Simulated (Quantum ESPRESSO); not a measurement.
# ZnSe (Stilleite): converging a phonon run

Aim: how the phonons of ZnSe (Stilleite) move with one setting, and at what cost.

Method: DFT LDA, scalar-relativistic, plane waves, PseudoDojo norm-conserving pseudopotentials, in Quantum ESPRESSO 7.5.

**What experiment says.**

“Phonon-based partition of (ZnSe-like) semiconductor mixed crystals on approach to their pressure-induced structural transition” (2020, arxiv:2008.07187) quotes from earlier work for ZnSe, zincblende (pure ZnSe, earlier work): Raman mode (TO) about 207 cm⁻¹ [Literature Raman frequency quoted as a normalising parameter in the cross-section model].

Report form: the programs' logs are mostly left out.

### 1. The starting structure

It takes space group F-43m (No. 216, cubic). Conventional cell: a = 5.668 Å, b = 5.668 Å, c = 5.668 Å, α = 90.00°, β = 90.00°, γ = 90.00°. Zn has 4 Se at 2.45 Å nearest. Se has 4 Zn at 2.45 Å nearest. Farther neighbours and most contacts between anions are not listed.

### 2. A probe with smearing

Before anything dear is run, a loose run with smearing shows whether this is a metal and how far the cell is from rest.

probe.in

```
&control
   calculation = 'scf'
   prefix = 'x'
   outdir = './tmp'
   pseudo_dir = './pseudo'
   tprnfor = .true.
   tstress = .true.
   verbosity = 'high'
/
&system
   ibrav = 0
   nat = 2
   ntyp = 2
   ecutwfc = 86.0
   occupations = 'smearing'
   smearing = 'gaussian'
   degauss = 0.01
/
&electrons
   conv_thr = 1.0d-07
   mixing_beta = 0.7
   electron_maxstep = 100
/
ATOMIC_SPECIES
 Zn     65.3800  Zn.upf
 Se     78.9710  Se.upf
CELL_PARAMETERS angstrom
    -2.833800000    0.000000000    2.833800000
     0.000000000    2.833800000    2.833800000
    -2.833800000    2.833800000    0.000000000
ATOMIC_POSITIONS crystal
 Zn     0.000000000   0.000000000   0.000000000
 Se     0.250000000   0.250000000   0.250000000
K_POINTS automatic
 6 6 6 0 0 0
```

Command:

```bash
$ OMP_NUM_THREADS=1 mpirun -n 4 pw.x -nk 4 -in probe.in > probe.out
```

Wall time 6.2 s (4 MPI ranks of Arm Neoverse V1, shared host); 24 s of CPU time.

This step gave:

| Property | Result |
| --- | --- |
| volume per atom | 22.76 Å³ |
| pressure | -3.507 GPa |
| gap on the k-mesh | 1.028 eV |

A gap of 1.0 eV opens on this mesh, so the crystal is taken as an insulator; the start stands at -3.5 GPa.

### 3. Relaxing the cell and atoms

The relaxation runs at a cutoff a fifth above that of the response, since stress converges more slowly with the basis than frequencies do. Forces and stress are brought to rest with tight thresholds.

relax.in

```
&control
   calculation = 'vc-relax'
   prefix = 'x'
   outdir = './tmp'
   pseudo_dir = './pseudo'
   tprnfor = .true.
   tstress = .true.
   forc_conv_thr = 2.0d-05
   etot_conv_thr = 1.0d-07
   nstep = 40
/
&system
   ibrav = 0
   nat = 2
   ntyp = 2
   ecutwfc = 103
   occupations = 'fixed'
   nbnd = 20
/
&electrons
   conv_thr = 1.0d-11
   mixing_beta = 0.7
   electron_maxstep = 100
/
&ions
/
&cell
   press_conv_thr = 0.2
/
ATOMIC_SPECIES
 Zn     65.3800  Zn.upf
 Se     78.9710  Se.upf
CELL_PARAMETERS angstrom
    -2.833800000    0.000000000    2.833800000
     0.000000000    2.833800000    2.833800000
    -2.833800000    2.833800000    0.000000000
ATOMIC_POSITIONS crystal
 Zn     0.000000000   0.000000000   0.000000000
 Se     0.250000000   0.250000000   0.250000000
K_POINTS automatic
 8 8 8 0 0 0
```

Command:

```bash
$ OMP_NUM_THREADS=1 mpirun -n 4 pw.x -nk 4 -in relax.in > relax.out
```

Run time: 99 s. Hardware: 4 MPI ranks; 6.6 min of CPU time.

The steps of the relaxation:

| step | energy less that of the first step (eV) | largest force (eV/Å) | pressure (GPa) | volume (Å³) |
| --- | --- | --- | --- | --- |
| 1 | 0.0000 | 0.0000 | -3.50 | 45.51 |
| 2 | -0.0150 | 0.0000 | -2.44 | 44.70 |
| 3 | -0.0267 | 0.0000 | -0.65 | 43.51 |
| 4 | -0.0275 | 0.0000 | 0.04 | 43.10 |
| 5 | -0.0275 | 0.0000 | 0.00 | 43.12 |
| 6 | -0.0275 | 0.0000 | 0.00 | 43.12 |
| 7 | -0.0274 | 0.0000 | 0.00 | 43.12 |

| conventional cell, symmetrised | before | after | change |
| --- | --- | --- | --- |
| a (Å) | 5.668 | 5.567 | -1.8 % |
| b (Å) | 5.668 | 5.567 | -1.8 % |
| c (Å) | 5.668 | 5.567 | -1.8 % |
| volume (Å³/atom) | 22.76 | 21.56 | -5.3 % |

The relaxed structure:

```xyz
2
Lattice="-2.7833 0.0000 2.7833 0.0000 2.7833 2.7833 -2.7833 2.7833 0.0000" Properties=species:S:1:pos:R:3 pbc="T T T"
Zn    0.0000    0.0000    0.0000
Se   -1.3916    1.3916    1.3916
```

The last row of the table of steps is pw.x's closing run on a basis chosen anew for the final cell, so its energy can jump.

Numbers from this step:

| Item | Value |
| --- | --- |
| volume per atom | 21.56 Å³ |
| pressure | 0.001 GPa |
| gap on the k-mesh | 1.249 eV |

The volume changes by -5.3 % from the cell with which this run began.

### 4. Ground state

Perturbation theory inherits every error of the wavefunctions, so the threshold is set near the limit of the arithmetic. With a gap, occupations are fixed, which also allows the response to an electric field.

scf.in

```
&control
   calculation = 'scf'
   prefix = 'x'
   outdir = './tmp'
   pseudo_dir = './pseudo'
   tprnfor = .true.
   tstress = .true.
/
&system
   ibrav = 0
   nat = 2
   ntyp = 2
   ecutwfc = 86.0
   occupations = 'fixed'
   nbnd = 20
/
&electrons
   conv_thr = 1.0d-12
   mixing_beta = 0.7
   electron_maxstep = 100
/
ATOMIC_SPECIES
 Zn     65.3800  Zn.upf
 Se     78.9710  Se.upf
CELL_PARAMETERS angstrom
    -2.783292649    0.000000000    2.783292649
     0.000000000    2.783292649    2.783292649
    -2.783292649    2.783292649    0.000000000
ATOMIC_POSITIONS crystal
 Zn     0.000000000   0.000000000   0.000000000
 Se     0.250000000   0.250000000   0.250000000
K_POINTS automatic
 8 8 8 0 0 0
```

Command:

```bash
$ OMP_NUM_THREADS=1 mpirun -n 4 pw.x -nk 4 -in scf.in > scf.out
```

Wall time 14 s (4 MPI ranks).

Read from the output:

* pressure: 0 GPa
* gap on the k-mesh: 1.250 eV

The cell stands at 0 GPa, close enough for phonons.

### 5. Linear response at Γ

At q = 0 one unit cell holds all displacements; symmetry groups them into irreducible representations that are solved one by one. The response to a field gives ε∞ and the Born charges, which polar modes need.

ph.in

```
phonons
&inputph
   prefix = 'x'
   outdir = './tmp'
   fildyn = 'g.dyn'
   tr2_ph = 1.0d-18
   epsil = .true.
/
0.000000000000 0.000000000000 0.000000000000
```

Command:

```bash
$ OMP_NUM_THREADS=1 mpirun -n 4 ph.x -nk 4 -in ph.in > ph.out
```

The job ended after 7.3 min (4 MPI ranks; 29 min of CPU time).

Numbers from this step:

```
miss of the charge sum rule                                       : 0.05121 e
largest acoustic frequency at the zone centre before the sum rule : -1.57 cm⁻¹
highest optical zone-centre mode (no LO-TO term)                  : 219.3 cm⁻¹
lowest optical zone-centre mode                                   : 219.3 cm⁻¹
mean high-frequency dielectric constant                           : 8.348
largest Born charge in size (third of the trace)                  : 2.030 e
```

Born charge (rows field, columns displacement), before the sum rule (e), principal values of the symmetric part by kind of site:

| atom | atoms with these values | low | middle | high | mean |
| --- | --- | --- | --- | --- | --- |
| Zn1 | 1 | 1.98 | 1.98 | 1.98 | 1.98 |
| Se2 | 1 | -2.03 | -2.03 | -2.03 | -2.03 |

In full for Se2:

```
-2.03  0.00  0.00
 0.00 -2.03  0.00
 0.00  0.00 -2.03
```

High-frequency dielectric tensor:

```
8.35 0.00 0.00
0.00 8.35 0.00
0.00 0.00 8.35
```

The acoustic modes at Γ come out as far as 1.6 cm⁻¹ from zero, where they should vanish, a small numerical error; the Born charges miss their sum rule by 0.051 e, too much: mesh or cutoff is short for the field response.

### 6. Zone-centre analysis

A rigid shift of the crystal must cost nothing, but grids and finite bases break this; the acoustic sum rule is imposed before the matrix is diagonalised again. With Born charges the intensities follow, and the static dielectric tensor.

dynmat.in

```
&input
   fildyn = 'g.dyn'
   asr = 'simple'
   fileig = 'dynmat.eig'
   lperm = .true.
/
```

Command:

```bash
$ dynmat.x -in dynmat.in > dynmat.out
```

Run time: 0.46 s. Hardware: 1 thread.

This step gave:

| Property | Result |
| --- | --- |
| mean static dielectric constant | 11.01 |

Unit eigenvectors of the mass-weighted matrix after the sum rule; no LO-TO term. Modes at Γ, with each element's share of the kinetic energy:

| mode | frequency (cm⁻¹) | symmetry | Zn % | Se % |
| --- | --- | --- | --- | --- |
| 1 | 0.0 | acoustic | 45 | 55 |
| 2 | 0.0 | acoustic | 45 | 55 |
| 3 | 0.0 | acoustic | 45 | 55 |
| 4 | 219.3 | T2 | 55 | 45 |
| 5 | 219.3 | T2 | 55 | 45 |
| 6 | 219.3 | T2 | 55 | 45 |

Displacements in mode 5 (219.3 cm⁻¹), the largest set to 1:
```
Zn1  0.00  1.00  0.00
Se2  0.00 -0.83  0.00
```

Degenerate modes summed, no LO-TO term. Infrared lines, with heights relative to the strongest:

| position (cm⁻¹) | lines merged | label | IR intensity, relative |
| --- | --- | --- | --- |
| 219 | 3 | T2 | 100 |

Static dielectric tensor (ions relaxed, fixed cell):

```
11.01  0.00  0.00
 0.00 11.01  0.00
 0.00  0.00 11.01
```

The rule moves no optical mode by more than 0.1 cm⁻¹.

### 7. Modes along a direction of q (1 0 0)

A longitudinal polar mode sets up a macroscopic field that stiffens it; the term hangs on the direction from which q goes to zero.

dynmat.in

```
&input
   fildyn = 'g.dyn'
   asr = 'simple'
   fileig = 'dynmat.eig'
   q(1) = 1.0
   q(2) = 0.0
   q(3) = 0.0
/
```

Command:

```bash
$ dynmat.x -in dynmat.in > dynmat.out
```

The job ended after 0.45 s (1 thread).

Numbers from this step:

| Quantity | Value |
| --- | --- |
| highest mode moved by the LO-TO term | 251.9 cm⁻¹ |

Zone-centre frequencies as printed; negative means imaginary. Modes:

| mode | frequency (cm⁻¹) |
| --- | --- |
| 1 | 0 |
| 2 | 0 |
| 3 | 0 |
| 4 | 219.3 |
| 5 | 219.3 |
| 6 | 251.9 |

The field moves one mode, from 219 to 252 cm⁻¹; the others stay.

### 8. Ground state, cutoff 30 Ry

Energy, stress and frequencies converge at unlike rates, so the cutoff is scanned on the frequencies themselves.

Edit scf.in of step 4 so:

```diff
@@ -12,3 +12,3 @@
    ntyp = 2
-   ecutwfc = 86.0
+   ecutwfc = 30.0
    occupations = 'fixed'
```

Command:

```bash
$ OMP_NUM_THREADS=1 mpirun -n 4 pw.x -nk 4 -in scf.in > scf.out
```

Wall time 2.8 s (4 MPI ranks); 11 s of CPU time.

### 9. Zone-centre response, cutoff 30 Ry

It starts from a fresh copy of the ground state of step 8.

Edit ph.in of step 5 so:

```diff
@@ -4,3 +4,3 @@
    outdir = './tmp'
-   fildyn = 'g.dyn'
+   fildyn = 's.dyn'
    tr2_ph = 1.0d-18
```

Command:

```bash
$ OMP_NUM_THREADS=1 mpirun -n 4 ph.x -nk 4 -in ph.in > ph.out
```

Elapsed: 86 s, on 4 MPI ranks.

### 10. Ground state, cutoff 43 Ry

Edit scf.in of step 8 so:

```diff
@@ -12,3 +12,3 @@
    ntyp = 2
-   ecutwfc = 30.0
+   ecutwfc = 43.0
    occupations = 'fixed'
```

Command:

```bash
$ OMP_NUM_THREADS=1 mpirun -n 4 pw.x -nk 4 -in scf.in > scf.out
```

The job ended after 3.8 s (4 MPI ranks).

### 11. Linear response at Γ, cutoff 43 Ry

It starts from a fresh copy of the ground state of step 10.

ph.in is that of step 9.

Command:

```bash
$ OMP_NUM_THREADS=1 mpirun -n 4 ph.x -nk 4 -in ph.in > ph.out
```

It took 88 s on 4 MPI ranks; 5.9 min of CPU time.

### 12. Ground state, cutoff 56 Ry

Edit scf.in of step 10 so:

```diff
@@ -12,3 +12,3 @@
    ntyp = 2
-   ecutwfc = 43.0
+   ecutwfc = 56.0
    occupations = 'fixed'
```

Command:

```bash
$ OMP_NUM_THREADS=1 mpirun -n 4 pw.x -nk 4 -in scf.in > scf.out
```

The job ended after 7.9 s (4 MPI ranks; 31 s of CPU time).

### 13. Linear response at Γ, cutoff 56 Ry

It starts from a fresh copy of the ground state of step 12.

ph.in is that of step 11.

Command:

```bash
$ OMP_NUM_THREADS=1 mpirun -n 4 ph.x -nk 4 -in ph.in > ph.out
```

It took 3.4 min on 4 MPI ranks.

### 14. Self-consistent run for the response, cutoff 69 Ry

Edit scf.in of step 12 so:

```diff
@@ -12,3 +12,3 @@
    ntyp = 2
-   ecutwfc = 56.0
+   ecutwfc = 69.0
    occupations = 'fixed'
```

Command:

```bash
$ OMP_NUM_THREADS=1 mpirun -n 4 pw.x -nk 4 -in scf.in > scf.out
```

The job ended after 8.8 s (4 MPI ranks).

### 15. Zone-centre response, cutoff 69 Ry

It starts from a fresh copy of the ground state of step 14.

ph.in is that of step 13.

Command:

```bash
$ OMP_NUM_THREADS=1 mpirun -n 4 ph.x -nk 4 -in ph.in > ph.out
```

Elapsed: 4.4 min, on 4 MPI ranks.

The highest optical mode without the LO-TO term lies at 220.6 cm⁻¹, +14.1 from the run before.

### 16. Zone-centre response, cutoff 86 Ry

It starts from a fresh copy of the ground state of step 4.

ph.in is that of step 15.

Elapsed: 7.2 min, on 4 MPI ranks; 29 min of CPU time.

The highest optical mode without the LO-TO term lies at 219.3 cm⁻¹, -1.3 from the run before.

### 17. Self-consistent run for the response, cutoff 108 Ry

Edit scf.in of step 14 so:

```diff
@@ -12,3 +12,3 @@
    ntyp = 2
-   ecutwfc = 69.0
+   ecutwfc = 108.0
    occupations = 'fixed'
```

Command:

```bash
$ OMP_NUM_THREADS=1 mpirun -n 4 pw.x -nk 4 -in scf.in > scf.out
```

It took 21 s on 4 MPI ranks.

### 18. Linear response at Γ, cutoff 108 Ry

It starts from a fresh copy of the ground state of step 17.

ph.in is that of step 16.

Command:

```bash
$ OMP_NUM_THREADS=1 mpirun -n 4 ph.x -nk 4 -in ph.in > ph.out
```

Wall time 11 min (4 MPI ranks); 44 min of CPU time.

The highest optical mode without the LO-TO term lies at 219.3 cm⁻¹, -0.0 from the run before.

### 19. The series together: ecutwfc

No sum rule. Series, by row:

| ecutwfc (Ry) | mode 1 (cm⁻¹) | mode 2 (cm⁻¹) | mode 3 (cm⁻¹) | mode 4 (cm⁻¹) | mode 5 (cm⁻¹) | mode 6 (cm⁻¹) | mean ε∞ | pressure (GPa) | CPU time (s) |
| --- | --- | --- | --- | --- | --- | --- | --- | --- | --- |
| 30 | -89.42 | -89.42 | -89.42 | 379.5 | 379.5 | 379.5 | 402034 | -3103 | 353.1 |
| 43 | 10.13 | 10.13 | 10.13 | 180.8 | 180.8 | 180.8 | 9.543 | -1076 | 366.8 |
| 56 | -2.55 | -2.55 | -2.55 | 206.5 | 206.5 | 206.5 | 8.388 | -176.7 | 837.7 |
| 69 | -3.18 | -3.18 | -3.18 | 220.6 | 220.6 | 220.6 | 8.348 | -10.16 | 1088 |
| 86 | -1.57 | -1.57 | -1.57 | 219.3 | 219.3 | 219.3 | 8.348 | 0 | 1795 |
| 108 | -1.54 | -1.54 | -1.54 | 219.3 | 219.3 | 219.3 | 8.348 | 0 | 2708 |

Shifts of the modes along the series. Frequency less that of the tightest run, optical mode 1 against ecutwfc:

| ecutwfc (Ry) | frequency less that of the tightest run, optical mode 1 (cm⁻¹) |
| --- | --- |
| 30.0 | 160 |
| 43.0 | -38.4 |
| 56.0 | -12.8 |
| 69.0 | 1.31 |
| 86.0 | 0.03 |
| 108.0 | 0 |

The loosest runs are far off; in its optical modes the run next to the reference lies 0.03 cm⁻¹ from it.

### 20. Ground state, k mesh 2×2×2

Edit scf.in of step 17 so:

```diff
@@ -12,3 +12,3 @@
    ntyp = 2
-   ecutwfc = 108.0
+   ecutwfc = 86.0
    occupations = 'fixed'
@@ -32,2 +32,2 @@
 K_POINTS automatic
- 8 8 8 0 0 0
+ 2 2 2 0 0 0
```

Command:

```bash
$ OMP_NUM_THREADS=1 mpirun -n 4 pw.x -nk 2 -in scf.in > scf.out
```

Wall time 2.8 s (4 MPI ranks); 11 s of CPU time.

### 21. Zone-centre response, k mesh 2×2×2

The response is a sum over the zone, so the k mesh is scanned at a fixed cell.

It starts from a fresh copy of the ground state of step 20.

ph.in is that of step 18.

Command:

```bash
$ OMP_NUM_THREADS=1 mpirun -n 4 ph.x -nk 2 -in ph.in > ph.out
```

Elapsed: 69 s, on 4 MPI ranks; 4.6 min of CPU time.

### 22. Ground state, k mesh 3×3×3

Edit scf.in of step 20 so:

```diff
@@ -32,2 +32,2 @@
 K_POINTS automatic
- 2 2 2 0 0 0
+ 3 3 3 0 0 0
```

Command:

```bash
$ OMP_NUM_THREADS=1 mpirun -n 4 pw.x -nk 4 -in scf.in > scf.out
```

Elapsed: 2.8 s, on 4 MPI ranks.

### 23. Zone-centre response, k mesh 3×3×3

It starts from a fresh copy of the ground state of step 22.

ph.in is that of step 21.

Command:

```bash
$ OMP_NUM_THREADS=1 mpirun -n 4 ph.x -nk 4 -in ph.in > ph.out
```

Run time: 60 s. Hardware: 4 MPI ranks.

### 24. Self-consistent run for the response, k mesh 4×4×4

Edit scf.in of step 22 so:

```diff
@@ -32,2 +32,2 @@
 K_POINTS automatic
- 3 3 3 0 0 0
+ 4 4 4 0 0 0
```

Command:

```bash
$ OMP_NUM_THREADS=1 mpirun -n 4 pw.x -nk 4 -in scf.in > scf.out
```

Elapsed: 4.2 s, on 4 MPI ranks; 16 s of CPU time.

### 25. Linear response at Γ, k mesh 4×4×4

It starts from a fresh copy of the ground state of step 24.

ph.in is that of step 23.

Command:

```bash
$ OMP_NUM_THREADS=1 mpirun -n 4 ph.x -nk 4 -in ph.in > ph.out
```

Run time: 1.9 min. Hardware: 4 MPI ranks.

### 26. Self-consistent run for the response, k mesh 6×6×6

Edit scf.in of step 24 so:

```diff
@@ -32,2 +32,2 @@
 K_POINTS automatic
- 4 4 4 0 0 0
+ 6 6 6 0 0 0
```

Command:

```bash
$ OMP_NUM_THREADS=1 mpirun -n 4 pw.x -nk 4 -in scf.in > scf.out
```

Elapsed: 7.4 s, on 4 MPI ranks.

### 27. Zone-centre response, k mesh 6×6×6

It starts from a fresh copy of the ground state of step 26.

ph.in is that of step 25.

Command:

```bash
$ OMP_NUM_THREADS=1 mpirun -n 4 ph.x -nk 4 -in ph.in > ph.out
```

Wall time 3.7 min (4 MPI ranks); 15 min of CPU time.

### 28. Linear response at Γ, k mesh 8×8×8

It starts from a fresh copy of the ground state of step 4.

ph.in is that of step 27.

Run time: 7.4 min. Hardware: 4 MPI ranks; 29 min of CPU time.

The highest optical mode without the LO-TO term lies at 219.3 cm⁻¹, +0.0 from the run before.

### 29. Self-consistent run for the response, k mesh 12×12×12

Edit scf.in of step 26 so:

```diff
@@ -32,2 +32,2 @@
 K_POINTS automatic
- 6 6 6 0 0 0
+ 12 12 12 0 0 0
```

Command:

```bash
$ OMP_NUM_THREADS=1 mpirun -n 4 pw.x -nk 4 -in scf.in > scf.out
```

The job ended after 31 s (4 MPI ranks; 2.1 min of CPU time).

### 30. Zone-centre response, k mesh 12×12×12

It starts from a fresh copy of the ground state of step 29.

ph.in is that of step 28.

Command:

```bash
$ OMP_NUM_THREADS=1 mpirun -n 4 ph.x -nk 4 -in ph.in > ph.out
```

Elapsed: 17 min, on 4 MPI ranks.

The highest optical mode without the LO-TO term lies at 219.3 cm⁻¹, +0.0 from the run before.

### 31. The series together: k divisions

No sum rule. Series, by row:

| k divisions (longest) | mode 1 (cm⁻¹) | mode 2 (cm⁻¹) | mode 3 (cm⁻¹) | mode 4 (cm⁻¹) | mode 5 (cm⁻¹) | mode 6 (cm⁻¹) | mean ε∞ | pressure (GPa) | CPU time (s) |
| --- | --- | --- | --- | --- | --- | --- | --- | --- | --- |
| 2 | 1.98 | 1.98 | 1.98 | 219.2 | 219.2 | 219.2 | 109.5 | 6.5 | 287.4 |
| 3 | -1.01 | -1.01 | -1.01 | 219.3 | 219.3 | 219.3 | 31.88 | 1.52 | 250.4 |
| 4 | -2.79 | -2.79 | -2.79 | 219.2 | 219.2 | 219.2 | 17.09 | 0.4 | 465.8 |
| 6 | -1.59 | -1.59 | -1.59 | 219.3 | 219.3 | 219.3 | 9.955 | 0.03 | 927.7 |
| 8 | -1.57 | -1.57 | -1.57 | 219.3 | 219.3 | 219.3 | 8.348 | 0 | 1825 |
| 12 | -1.65 | -1.65 | -1.65 | 219.3 | 219.3 | 219.3 | 7.672 | 0 | 4109 |

Shifts of the modes along the series. The frequency less that of the tightest run, optical mode 1 by k divisions:

| k divisions | frequency less that of the tightest run, optical mode 1 (cm⁻¹) |
| --- | --- |
| 2.00 | -0.06 |
| 3.00 | -0.05 |
| 4.00 | -0.07 |
| 6.00 | -0.04 |
| 8.00 | -0.01 |
| 12.00 | 0 |

The optical modes lie up to 0.1 cm⁻¹ from the reference run of the series, and 0.01 cm⁻¹ in the run next to it. These are the frequencies of ph.x before the sum rule.

### 32. Ground state, ecutrho 344 Ry

Edit scf.in of step 29 so:

```diff
@@ -32,2 +32,2 @@
 K_POINTS automatic
- 12 12 12 0 0 0
+ 8 8 8 0 0 0
```

Command:

```bash
$ OMP_NUM_THREADS=1 mpirun -n 4 pw.x -nk 4 -in scf.in > scf.out
```

It took 14 s on 4 MPI ranks.

### 33. Zone-centre response, ecutrho 344 Ry

The density cutoff sets the real-space grid. Four times the wave cutoff is exact for the density of norm-conserving files; finer grids help exchange and correlation, core corrections and augmentation charges.

It starts from a fresh copy of the ground state of step 32.

ph.in is that of step 30.

Command:

```bash
$ OMP_NUM_THREADS=1 mpirun -n 4 ph.x -nk 4 -in ph.in > ph.out
```

Run time: 5.5 min. Hardware: 4 MPI ranks.

The run was cut off at its time limit.

### 34. Ground state, ecutrho 516 Ry

Edit scf.in of step 32 so:

```diff
@@ -13,2 +13,3 @@
    ecutwfc = 86.0
+   ecutrho = 516.0
    occupations = 'fixed'
```

Command:

```bash
$ OMP_NUM_THREADS=1 mpirun -n 4 pw.x -nk 4 -in scf.in > scf.out
```

It took 15 s on 4 MPI ranks.

### 35. Linear response at Γ, ecutrho 516 Ry

It starts from a fresh copy of the ground state of step 34.

ph.in is that of step 33.

Command:

```bash
$ OMP_NUM_THREADS=1 mpirun -n 4 ph.x -nk 4 -in ph.in > ph.out
```

It took 6.3 min on 4 MPI ranks.

The run was cut off at its time limit.

### 36. Ground state, ecutrho 688 Ry

Edit scf.in of step 34 so:

```diff
@@ -13,3 +13,3 @@
    ecutwfc = 86.0
-   ecutrho = 516.0
+   ecutrho = 688.0
    occupations = 'fixed'
```

Command:

```bash
$ OMP_NUM_THREADS=1 mpirun -n 4 pw.x -nk 4 -in scf.in > scf.out
```

Wall time 15 s (4 MPI ranks); 59 s of CPU time.

### 37. Zone-centre response, ecutrho 688 Ry

It starts from a fresh copy of the ground state of step 36.

ph.in is that of step 35.

Command:

```bash
$ OMP_NUM_THREADS=1 mpirun -n 4 ph.x -nk 4 -in ph.in > ph.out
```

Elapsed: 7.5 min, on 4 MPI ranks.

The highest optical mode without the LO-TO term lies at 219.3 cm⁻¹.

(Part 1 of 2 ends here.)

[Host names and launcher messages were left out of these logs when they were recorded.]

[Logs are printed without paths, hosts, clocks, repeated set-up lines and the standing remarks that a program may print on its own settings, such as how far it seeks lower states.]

[Hosts, paths, dates, database ids (printed as entryN), source tags and the programs' standing remarks are cut or masked in the printed files.]
